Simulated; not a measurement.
# Polarisability and absorbance of two-dimensional H2PtO2 (model structure), part 2 of 2

Aim: how much light one layer of H2PtO2 (model structure) absorbs, and at which energies. The structure is a model built here, which may or may not match a known phase.

DFT, PBE, plane-wave PAW, default files, scalar-relativistic, independent-particle optical response without local fields.

So far: The starting structure; Relaxation.

## 3. Ground state and bands

First the ground state: is it a metal or has it a gap?

This step: DFT, PBE, plane-wave PAW, default files, scalar-relativistic, ground state.

The cell differs from the one that the last finished run ended in (c 32.443 → 18.500 Å).

input.yaml

```yaml
crystal:
  lattice:
    - [3.6693323065, -3.3e-09, 0.0]
    - [-1.8346661504, 3.177734994, 0.0]
    - [0.0, 0.0, 18.5]
  atoms:
    - { symbol: Pt, position: [0.3333333333, 0.6666666667, 0.5] }
    - { symbol: O, position: [0.0, 0.0, 0.5417539157] }
    - { symbol: O, position: [0.6666666667, 0.3333333333, 0.4582460843] }
    - { symbol: H, position: [0.0, 0.0, 0.5945611181] }
    - { symbol: H, position: [0.6666666667, 0.3333333333, 0.4054388819] }
kpoints:
  mp_grid: { grid: [8, 8, 1] }
  band_path:
    path:
      - [0.0, 0.0, 0.0]
      - [0.5, 0.0, 0.0]
      - [0.33333333, 0.33333333, 0.0]
      - [0.0, 0.0, 0.0]
    npoints: 20
scf:
  occupations: { method: fermi_dirac, width: 0.05 }
  n_extra_bands: 9
hamiltonian:
  xc: pbe
  pseudopotentials: { kind: paw }
output:
  forces: true
  stress: true
  populations: true
  write_bands: true
```

Command:

```sh
dft run input.yaml --threads 4 --pin off --max-ram 8192MiB --backend cpu --events-out ev --progress --plain --runs-dir out
```

Numbers of over 12 decimals in the logs are rounded to 6 here.

Log:

```text
[...]
Crystal: 5 atoms, lattice volume = 215.713 Å³
Basis set: ecut = 420 eV, 4189 PW (Γ), exchange–correlation on 50×50×250 points (8 copies of the dense FFT grid, shifted against one another)
Bands: 25, of which v1, the nominal top of the filled ones, is band 16 counted from 1 (15 counted from 0)
Symmetry: 12 space group operations
[...]
k-points: 10 of 64
[...]
SCF iter   1: F=—  HF=-13686.164871 eV  |F-HF|=—  |Δ(HF+E_count)|=         —  Δρ=5.53e-3  dr2=4.68e-2  ethr=1.77e-3  ⟨swp⟩=6.2  Hψ=1221  notcnv=0  defer=5
[...]
SCF iter   7: F=-13686.155191 eV  HF=-13686.155191 eV  |F-HF|=6.33e-9  |Δ(HF+E_count)|=   3.21e-7  Δρ=1.08e-6  dr2=2.38e-9  ethr=1.16e-10  ⟨swp⟩=5.6  Hψ=1031  notcnv=0
SCF 1 converged in 7 iterations: F = -13686.155191 eV  dr2 = 2.38e-9
[...]
NSCF: frozen V_eff on 61 k-points
SCF converged after 7 iterations
an eigenvalue changed by more than its tolerance at an iteration that met the thresholds in force, so the SCF went on 1 time: the last check found none over its tolerance
Free energy (F): -13686.155191 eV
[...]
Internal energy: -13686.144060 eV  (E = F + TS)
E sigma→0 (E₀):  -13686.149626 eV
Entropy (-TS):   -0.011131 eV (-2.226 meV/atom)
Fermi energy:    0.342484 eV
[...]
--- Forces (eV/Å), atoms counted from 1 ---
  atom   1  Pt     0.00000000     0.00000000     0.00000000
  atom   2  O      0.00000000    -0.00000000    -0.00262706
  atom   3  O      0.00000000     0.00000000     0.00262706
  atom   4  H     -0.00000000     0.00000000    -0.00061905
  atom   5  H      0.00000000    -0.00000000     0.00061905
  max |Σ_I F_I| component: 7.23e-20 eV/Å
--- Stress (GPa, compression-positive) ---
        0.014701      -0.000000       0.000000
       -0.000000       0.014701      -0.000000
        0.000000      -0.000000      -0.003594
  P = ⅓ Tr σ = 0.0086 GPa (0.086 kbar)
--- Band table (eV; the first three rows and the last of 10) ---
  k-point 0: bands = [... 12 lower, -2.1266, -2.1266, -1.7883, 0.6315, 1.3411, 1.3411, 1.4137, 2.5109, ... 5 higher]
  k-point 1: bands = [... 12 lower, -2.0443, -1.9740, -1.7328, 0.8066, 1.0144, 1.2135, 1.7718, 2.7623, ... 5 higher]
  k-point 2: bands = [... 12 lower, -1.9856, -1.7951, -1.7911, 0.1154, 0.9835, 1.8766, 2.3734, 3.5012, ... 5 higher]
  k-point 9: bands = [... 12 lower, -2.1063, -1.8350, -1.7351, -0.3884, 0.1173, 4.7778, 4.8427, 5.3568, ... 5 higher]
--- Löwdin populations: 5 sites ---
  site symbol       q [e]
     0     Pt     17.2213
     1      O      6.6712
     2      O      6.6712
     3      H      0.6088
     4      H      0.6088
  spilling = 0.006832 (of n_electrons = 32.000000)
```

The job ended after 1.5 s (4 threads of Intel Xeon 6975P-C (Granite Rapids), shared host; peak memory 0.58 GiB).

In the SCF lines HF is the Harris–Foulkes energy and dr2 the Hartree energy of the density residual, in eV; the loop may stop once dr2 is under the threshold and the program's other checks hold. Hψ counts applications of the Hamiltonian.

Numbers from this step:

```
free energy         : -13686.1552 eV
Fermi energy        : 0.3425 eV
electrons           : 32
symmetry operations : 12
gap on the path     : 0 eV
```

There are states at the Fermi level within the smearing, so the occupations stay smeared and the carriers get a Drude term.

The electronic bands at the labelled points (eV, zero at the Fermi level; # counts the bands kept):

```csv
point,#7,#8,#9,#10,#11,#12,#13,#14
Γ,-2.47,-2.47,-2.13,0.29,1.00,1.00,1.07,2.17
halfway,-2.33,-2.14,-2.13,-0.23,0.64,1.53,2.03,3.16
M,-2.45,-2.29,-2.24,-1.04,0.54,3.66,3.96,4.47
halfway,-2.44,-2.22,-2.12,-0.92,0.12,4.05,4.21,4.73
K,-2.45,-2.12,-2.12,-0.51,-0.51,4.79,4.79,4.91
halfway,-2.26,-2.21,-2.07,-0.29,0.31,1.95,2.28,3.48
Γ,-2.47,-2.47,-2.13,0.29,1.00,1.00,1.07,2.17
```

## 4. Spectrum

With the density converged, the vertical transitions are summed over the zone.

This step: DFT, PBE, plane-wave PAW, default files, scalar-relativistic, independent-particle optical response without local fields.

input.yaml, the sections that differ from step 3:

```yaml
kpoints:
  mp_grid: { grid: [11, 11, 1] }
scf:
  occupations: { method: fermi_dirac, width: 0.05 }
output:
  optics:
    e_range: [0, 12]
    de: 0.05
    sigma: 0.15
    drude_damping: 0.03
    nscf_kmesh: { grid: [15, 15, 1] }
    bands: { spectra_wanted_up_to: 12 }
# crystal, hamiltonian: as in step 3
```

Log:

```text
[...]
Crystal: 5 atoms, lattice volume = 215.713 Å³
Basis set: ecut = 420 eV, 4189 PW (Γ)
Bands: 21, of which v1, the nominal top of the filled ones, is band 16 counted from 1 (15 counted from 0)
Symmetry: 12 space group operations
[...]
k-points: 16 of 121
[...]
SCF iter   1: F=—  HF=-13686.157637 eV  |F-HF|=—  |Δ(HF+E_count)|=         —  Δρ=5.36e-3  dr2=4.41e-2  ethr=1.77e-3  ⟨swp⟩=6.1  Hψ=1651  notcnv=0
[...]
SCF iter   9: F=-13686.148643 eV  HF=-13686.148643 eV  |F-HF|=1.09e-11  |Δ(HF+E_count)|=  1.40e-10  Δρ=3.00e-8  dr2=9.60e-13  ethr=1.00e-12  ⟨swp⟩=3.8  Hψ=927  notcnv=0
SCF 1 converged in 9 iterations: F = -13686.148643 eV  dr2 = 9.60e-13
[...]
WARN: output.optics: on 13 of the rows wanted, those up to 12.000 eV, the energy-loss function is not bounded in the bands left out, and is left empty along some axis. In full: what the bands over the 61 summed would add to eps1, eps2 and the energy-loss function is held between a lower and an upper bound (11 Lanczos steps). eps1, eps2 and their loss function (loss_summed_bands) are given on every row as the summed b [...]
SCF converged after 9 iterations
Free energy (F): -13686.148643 eV
[...]
Internal energy: -13686.132088 eV  (E = F + TS)
E sigma→0 (E₀):  -13686.140366 eV
Entropy (-TS):   -0.016555 eV (-3.311 meV/atom)
Fermi energy:    0.361491 eV
[...]
--- Band table (eV; the first three rows and the last of 16) ---
  k-point 0: bands = [... 12 lower, -2.1358, -2.1358, -1.7984, 0.6274, 1.3362, 1.3362, 1.4112, 2.4930, ... 1 higher]
  k-point 1: bands = [... 12 lower, -2.0795, -2.0457, -1.7606, 0.8004, 1.0248, 1.2648, 1.6528, 2.6258, ... 1 higher]
  k-point 2: bands = [... 12 lower, -2.0205, -1.8784, -1.7431, 0.5019, 1.0990, 1.3463, 2.0043, 3.0213, ... 1 higher]
  k-point 15: bands = [... 12 lower, -2.1195, -1.8278, -1.7469, -0.3351, 0.0244, 4.8899, 4.9337, 5.4039, ... 1 higher]
```

The job ended after 13 s (4 threads; peak memory 1.6 GiB; 48 s of CPU time).

Numbers from this step:

| Item | Value |
| --- | --- |
| strongest absorbance peak | 5.289 eV |
| peak absorbance | 9.325 % |
| bands summed | 61 |
| spectra valid up to | 18.87 eV |
| program's estimate of the k-sum error in Im epsilon | 0.09 % |
| electrons in the f-sum | 14.42 |

Table of absorbance of the free sheet, E ∥ x or y by photon energy; read off at these points:

```csv
photon energy (eV),"absorbance of the free sheet, E ∥ x or y (%)"
0.500,3.38
0.700,7.41
0.750,6.73
1.000,2.21
1.250,0.724
1.500,0.203
1.750,0.138
2.000,0.464
2.250,1.44
2.500,3.09
2.750,3.99
3.000,2.02
3.250,1.13
3.500,0.803
3.750,0.706
4.000,0.699
4.250,0.775
4.500,2.06
4.750,4.91
5.000,4.97
5.250,9.14
5.300,9.31
5.500,6.63
5.750,6.13
6.000,4.94
6.250,3.21
6.500,3.14
6.750,3.58
7.000,3.71
7.250,4.17
7.500,3.48
7.750,3.39
8.000,3.92
8.150,4.25
8.250,3.96
8.500,2.82
8.750,2.77
9.000,4.34
9.050,4.44
9.250,3.61
9.500,3.47
9.750,3.20
10.000,3.65
10.250,5.10
10.350,5.25
10.500,4.82
10.750,4.56
11.000,4.61
11.250,4.67
11.500,4.72
11.750,3.37
12.000,3.22
```

The Im polarisability per area, E ∥ x or y has structure finer than the step of the table below, so its rows give means over 0.5 eV, whole bins alone (the curve runs from 0.3 to 12 eV). Peaks (eV: height): 0.65: 19.2, 2.65: 2.56, 5.30: 3.05.

Table of Im polarisability per area, E ∥ x or y by photon energy; means over each step:

photon energy (eV), Im polarisability per area, E ∥ x or y (Å) and a bar:
```
      1.0        5.1 ##############################
      1.5        0.3 
      2.0        0.4 #
      2.5        1.9 ##########
      3.0        1.2 ######
      3.5        0.4 #
      4.0        0.3 
      4.5        0.8 ###
      5.0        2.0 ###########
      5.5        2.2 ############
      6.0        1.3 #######
      6.5        0.8 ###
      7.0        0.9 ####
      7.5        0.8 ###
      8.0        0.8 ###
      8.5        0.6 ##
      9.0        0.7 ###
      9.5        0.6 ##
     10.0        0.6 ##
     10.5        0.8 ###
     11.0        0.7 ###
     11.5        0.6 ##
```

The Re polarisability per area, E ∥ x or y by photon energy:

```csv
photon energy (eV),"Re polarisability per area, E ∥ x or y (Å)"
0.50,-7.61
0.75,-14.2
1.00,-10.4
1.25,-5.72
1.50,-3.04
1.75,-1.33
2.00,-0.123
2.25,0.624
2.50,0.717
2.75,-0.702
3.00,-0.990
3.25,-0.424
3.50,-0.0600
3.75,0.297
4.00,0.614
4.25,1.04
4.50,1.65
4.75,1.52
5.00,1.26
5.25,0.802
5.50,-0.476
5.75,-0.410
6.00,-0.742
6.25,-0.493
6.50,-0.167
6.75,-0.126
7.00,-0.0373
7.25,-0.151
7.50,-0.202
7.75,-0.0850
8.00,-0.0161
8.25,-0.227
8.50,-0.185
8.75,0.0730
9.00,0.0698
9.25,-0.115
9.50,-0.0221
9.75,8.8e-4
10.00,0.170
10.25,0.112
10.50,-0.0878
10.75,-0.0653
11.00,-0.0861
11.25,-0.136
11.50,-0.209
11.75,-0.240
12.00,-0.0682
```

## 5. Results

* gap on the path: 0 eV
* strongest absorbance peak: 5.29 eV
* peak absorbance: 9.32 %

What this shows: At this level (PBE, independent particles) the H2PtO2 sheet is metallic or nearly so and absorbs 1.4 % of green light at normal incidence. In the base run the highest peak of the absorbance, the carriers’ rise at the lowest energies apart, is 9.3 % of normally incident light, at 5.29 eV (E ∥ x, up to 12 eV). The carriers' damping of 0.03 eV is typed, not computed; it shapes the response at the lowest energies. The run has no spin polarisation; magnetic order or correlation, untested here, could change the spectrum. Spin-orbit coupling is left out although heavy atoms are present. In the base run the cell is 18.5 Å high, and the in-plane polarisability is (ε − 1) times that height over 4π; a run in another cell uses its own height. The Fermi-Dirac width of 0.05 eV acts as an electron temperature of 580 K in the carriers' term.

[Logs are printed without paths, hosts, clocks, repeated set-up lines and the standing remarks that a program may print on its own settings, such as how far it seeks lower states.]

[Hosts, paths, dates, database ids (printed as entryN), source tags and the programs' standing remarks are cut or masked in the printed files.]
